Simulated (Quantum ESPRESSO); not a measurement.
# Tuning a hybrid functional on ZnS, part 3 of 3

How does the gap of ZnS depend on the share of exact exchange in a hybrid functional?

Quantum ESPRESSO 7.5; DFT PBE, scalar-relativistic, plane waves, PseudoDojo norm-conserving pseudopotentials, table sr-pbe-0.4.1-standard (the session's first sound run).

So far. Step 6 (Hybrid run, α = 0.15): At α = 0.15 the gap is 3.257 eV, +389 meV from α = 0.1.

The database entry behind the starting cell differs from later determinations by our own check (about 0.1 % short), so it need not match the best structure at ambient conditions.

### 7. Hybrid run, α = 0.2

Level of this step: DFT PBE0-type hybrid, scalar-relativistic, plane waves, PseudoDojo norm-conserving pseudopotentials, table sr-pbe-0.4.1-standard (Quantum ESPRESSO).

Against step 6, at the same geometry, the exact exchange changes.

scf.in

```
&control
   calculation = 'scf'
   prefix = 'x'
   outdir = './tmp'
   pseudo_dir = './pseudo'
   tprnfor = .false.
   tstress = .false.
/
&system
   ibrav = 0
   nat = 2
   ntyp = 2
   ecutwfc = 84.0
   input_dft = 'pbe0'
   occupations = 'fixed'
   nbnd = 15
   nqx1 = 4
   nqx2 = 4
   nqx3 = 4
   ecutfock = 126
   exx_fraction = 0.2
/
&electrons
   conv_thr = 1.0d-08
   mixing_beta = 0.7
   electron_maxstep = 100
/
ATOMIC_SPECIES
 Zn     65.3800  Zn.upf
 S      32.0600  S.upf
CELL_PARAMETERS angstrom
     0.000000000    2.702000000    2.702000000
     2.702000000    0.000000000    2.702000000
     2.702000000    2.702000000    0.000000000
ATOMIC_POSITIONS crystal
 Zn     0.750000000   0.750000000   0.750000000
 S      0.000000000   0.000000000   0.000000000
K_POINTS automatic
 4 4 4 0 0 0
```

Command:

```bash
> OMP_NUM_THREADS=1 mpirun -n 4 pw.x -nk 4 -in scf.in > scf.out
```

Log:

```text
[banner, memory and clock lines left out]
Program PWSCF v.7.5

     IMPORTANT: XC functional enforced from input :
     Exchange-correlation= PBE0
                           (   6   4   8   4   0   0   0)
     EXX-fraction              =        0.25
     Any further DFT definition will be discarded
     Please, verify this is what you really want

     EXX fraction changed:   0.20
     Message from routine setup :
     BEWARE: nonlinear core correction is not consistent with hybrid XC
[...]
estimated scf accuracy    <          9.7E-10 Ry

     convergence has been achieved in   2 iterations

     Using ACE for calculation of exact exchange
     ACE projected onto    15 (nbndproj) and applied to    15 (nbnd) bands

!!   total energy              =    -438.54095143 Ry
     Harris-Foulkes estimate   =    -438.54095143 Ry
     est. exchange err (dexx)  =          8.6E-09 Ry
     - averaged Fock potential =      15.92713360 Ry
     + Fock energy (ACE)       =      -7.96358488 Ry

     EXX self-consistency reached

     XML data file, charge density, pseudopotentials, collected wavefunctions
```

Wall time 1.8 min (4 MPI ranks of Arm Neoverse N1, shared host); peak memory 0.3 GiB; 7.3 min of CPU time.

At α = 0.2 the gap is 3.649 eV, +392 meV from α = 0.15.

### 8. Hybrid run, α = 0.25

The geometry of step 7 again, with the exact exchange changed.

scf.in, as its differences from that of step 7:

```diff
@@ -20,3 +20,3 @@
    ecutfock = 126
-   exx_fraction = 0.2
+   exx_fraction = 0.25
 /
```

Log:

```text
[banner, memory and clock lines left out]
Program PWSCF v.7.5

     IMPORTANT: XC functional enforced from input :
     Exchange-correlation= PBE0
                           (   6   4   8   4   0   0   0)
     EXX-fraction              =        0.25
     Any further DFT definition will be discarded
     Please, verify this is what you really want

     EXX fraction changed:   0.25
     Message from routine setup :
     BEWARE: nonlinear core correction is not consistent with hybrid XC
[...]
estimated scf accuracy    <          7.4E-09 Ry

     convergence has been achieved in   1 iterations

     Using ACE for calculation of exact exchange
     ACE projected onto    15 (nbndproj) and applied to    15 (nbnd) bands

!!   total energy              =    -438.10949182 Ry
     Harris-Foulkes estimate   =    -438.10949182 Ry
     est. exchange err (dexx)  =          4.9E-09 Ry
     - averaged Fock potential =      19.91873299 Ry
     + Fock energy (ACE)       =      -9.95938689 Ry

     EXX self-consistency reached

     XML data file, charge density, pseudopotentials, collected wavefunctions
```

The job ended after 2.2 min (4 MPI ranks; peak memory 0.3 GiB).

At α = 0.25 the gap is 4.046 eV, +396 meV from α = 0.2.

### 9. Hybrid run, α = 0.3

Against step 8, at the same geometry, the exact exchange changes.

scf.in, as its differences from that of step 8:

```diff
@@ -20,3 +20,3 @@
    ecutfock = 126
-   exx_fraction = 0.25
+   exx_fraction = 0.3
 /
```

Log:

```text
[banner, memory and clock lines left out]
Program PWSCF v.7.5

     IMPORTANT: XC functional enforced from input :
     Exchange-correlation= PBE0
                           (   6   4   8   4   0   0   0)
     EXX-fraction              =        0.25
     Any further DFT definition will be discarded
     Please, verify this is what you really want

     EXX fraction changed:   0.30
     Message from routine setup :
     BEWARE: nonlinear core correction is not consistent with hybrid XC
[...]
estimated scf accuracy    <          1.6E-09 Ry

     convergence has been achieved in   1 iterations

     Using ACE for calculation of exact exchange
     ACE projected onto    15 (nbndproj) and applied to    15 (nbnd) bands

!!   total energy              =    -437.67870463 Ry
     Harris-Foulkes estimate   =    -437.67870463 Ry
     est. exchange err (dexx)  =          2.1E-09 Ry
     - averaged Fock potential =      23.91401139 Ry
     + Fock energy (ACE)       =     -11.95699368 Ry

     EXX self-consistency reached

     XML data file, charge density, pseudopotentials, collected wavefunctions
```

Elapsed: 2.5 min, on 4 MPI ranks; peak memory 0.3 GiB.

At α = 0.3 the gap is 4.445 eV, +399 meV from α = 0.25.

### 10. Hybrid run, α = 0.35

The geometry of step 9 again, with the exact exchange changed.

scf.in, as its differences from that of step 9:

```diff
@@ -20,3 +20,3 @@
    ecutfock = 126
-   exx_fraction = 0.3
+   exx_fraction = 0.35
 /
```

Log:

```text
[banner, memory and clock lines left out]
Program PWSCF v.7.5

     IMPORTANT: XC functional enforced from input :
     Exchange-correlation= PBE0
                           (   6   4   8   4   0   0   0)
     EXX-fraction              =        0.25
     Any further DFT definition will be discarded
     Please, verify this is what you really want

     EXX fraction changed:   0.35
     Message from routine setup :
     BEWARE: nonlinear core correction is not consistent with hybrid XC
[...]
estimated scf accuracy    <          3.9E-09 Ry

     convergence has been achieved in   1 iterations

     Using ACE for calculation of exact exchange
     ACE projected onto    15 (nbndproj) and applied to    15 (nbnd) bands

!!   total energy              =    -437.24857873 Ry
     Harris-Foulkes estimate   =    -437.24857874 Ry
     est. exchange err (dexx)  =          4.9E-09 Ry
     - averaged Fock potential =      27.91281214 Ry
     + Fock energy (ACE)       =     -13.95642869 Ry

     EXX self-consistency reached

     XML data file, charge density, pseudopotentials, collected wavefunctions
```

The job ended after 2.5 min (4 MPI ranks; peak memory 0.3 GiB; 10 min of CPU time).

At α = 0.35 the gap is 4.847 eV, +402 meV from α = 0.3.

### 11. Hybrid run, α = 0.4

The geometry of step 10 again, with the exact exchange changed.

scf.in, as its differences from that of step 10:

```diff
@@ -20,3 +20,3 @@
    ecutfock = 126
-   exx_fraction = 0.35
+   exx_fraction = 0.4
 /
```

Log:

```text
[banner, memory and clock lines left out]
Program PWSCF v.7.5

     IMPORTANT: XC functional enforced from input :
     Exchange-correlation= PBE0
                           (   6   4   8   4   0   0   0)
     EXX-fraction              =        0.25
     Any further DFT definition will be discarded
     Please, verify this is what you really want

     EXX fraction changed:   0.40
     Message from routine setup :
     BEWARE: nonlinear core correction is not consistent with hybrid XC
[...]
estimated scf accuracy    <          7.2E-10 Ry

     convergence has been achieved in   2 iterations

     Using ACE for calculation of exact exchange
     ACE projected onto    15 (nbndproj) and applied to    15 (nbnd) bands

!!   total energy              =    -436.81910354 Ry
     Harris-Foulkes estimate   =    -436.81910354 Ry
     est. exchange err (dexx)  =          8.6E-09 Ry
     - averaged Fock potential =      31.91506117 Ry
     + Fock energy (ACE)       =     -15.95755789 Ry

     EXX self-consistency reached

     XML data file, charge density, pseudopotentials, collected wavefunctions
```

Wall time 2.5 min (4 MPI ranks); peak memory 0.3 GiB.

At α = 0.4 the gap is 5.252 eV, +405 meV from α = 0.35.

### 12. Hybrid run, α = 0.45

The geometry of step 11 again, with the exact exchange changed.

scf.in, as its differences from that of step 11:

```diff
@@ -20,3 +20,3 @@
    ecutfock = 126
-   exx_fraction = 0.4
+   exx_fraction = 0.45
 /
```

Log:

```text
[banner, memory and clock lines left out]
Program PWSCF v.7.5

     IMPORTANT: XC functional enforced from input :
     Exchange-correlation= PBE0
                           (   6   4   8   4   0   0   0)
     EXX-fraction              =        0.25
     Any further DFT definition will be discarded
     Please, verify this is what you really want

     EXX fraction changed:   0.45
     Message from routine setup :
     BEWARE: nonlinear core correction is not consistent with hybrid XC
[...]
estimated scf accuracy    <          4.4E-09 Ry

     convergence has been achieved in   1 iterations

     Using ACE for calculation of exact exchange
     ACE projected onto    15 (nbndproj) and applied to    15 (nbnd) bands

!!   total energy              =    -436.39026897 Ry
     Harris-Foulkes estimate   =    -436.39026897 Ry
     est. exchange err (dexx)  =          5.5E-09 Ry
     - averaged Fock potential =      35.92083394 Ry
     + Fock energy (ACE)       =     -17.96044256 Ry

     EXX self-consistency reached

     XML data file, charge density, pseudopotentials, collected wavefunctions
```

It took 2.8 min on 4 MPI ranks; peak memory 0.3 GiB; 11 min of CPU time.

At α = 0.45 the gap is 5.660 eV, +408 meV from α = 0.4.

### 13. Summary of results

```
α = 0.01 : gap 2.179 eV
α = 0.05 : gap 2.484 eV
α = 0.1  : gap 2.869 eV
α = 0.15 : gap 3.257 eV
α = 0.2  : gap 3.649 eV
α = 0.25 : gap 4.046 eV
α = 0.3  : gap 4.445 eV
α = 0.35 : gap 4.847 eV
α = 0.4  : gap 5.252 eV
α = 0.45 : gap 5.660 eV
```

What this shows: The gap grows almost linearly with the share α of exact exchange: E_g = 2.08 eV + 7.91 eV · α, with a largest miss of 20 meV. The exchange is unscreened, so its long-range part is mixed in too and converges slowly with the mesh. The gap is read on the 4×4×4 mesh, with exchange summed on 4×4×4 points; an extremum off the mesh would lower it, and a coarse exchange sum shifts gap and slope. Total energies of these runs are not comparable with the semilocal one. The pseudopotentials and their core corrections were made with PBE.

[Launcher and loader lines and one remark on files are left out of these logs.]

[Logs are printed without paths, hosts, clocks, repeated set-up lines and the standing remarks that a program may print on its own settings, such as how far it seeks lower states.]

[Hosts, paths, dates, database ids (printed as entryN), source tags and the programs' standing remarks are cut or masked in the printed files.]
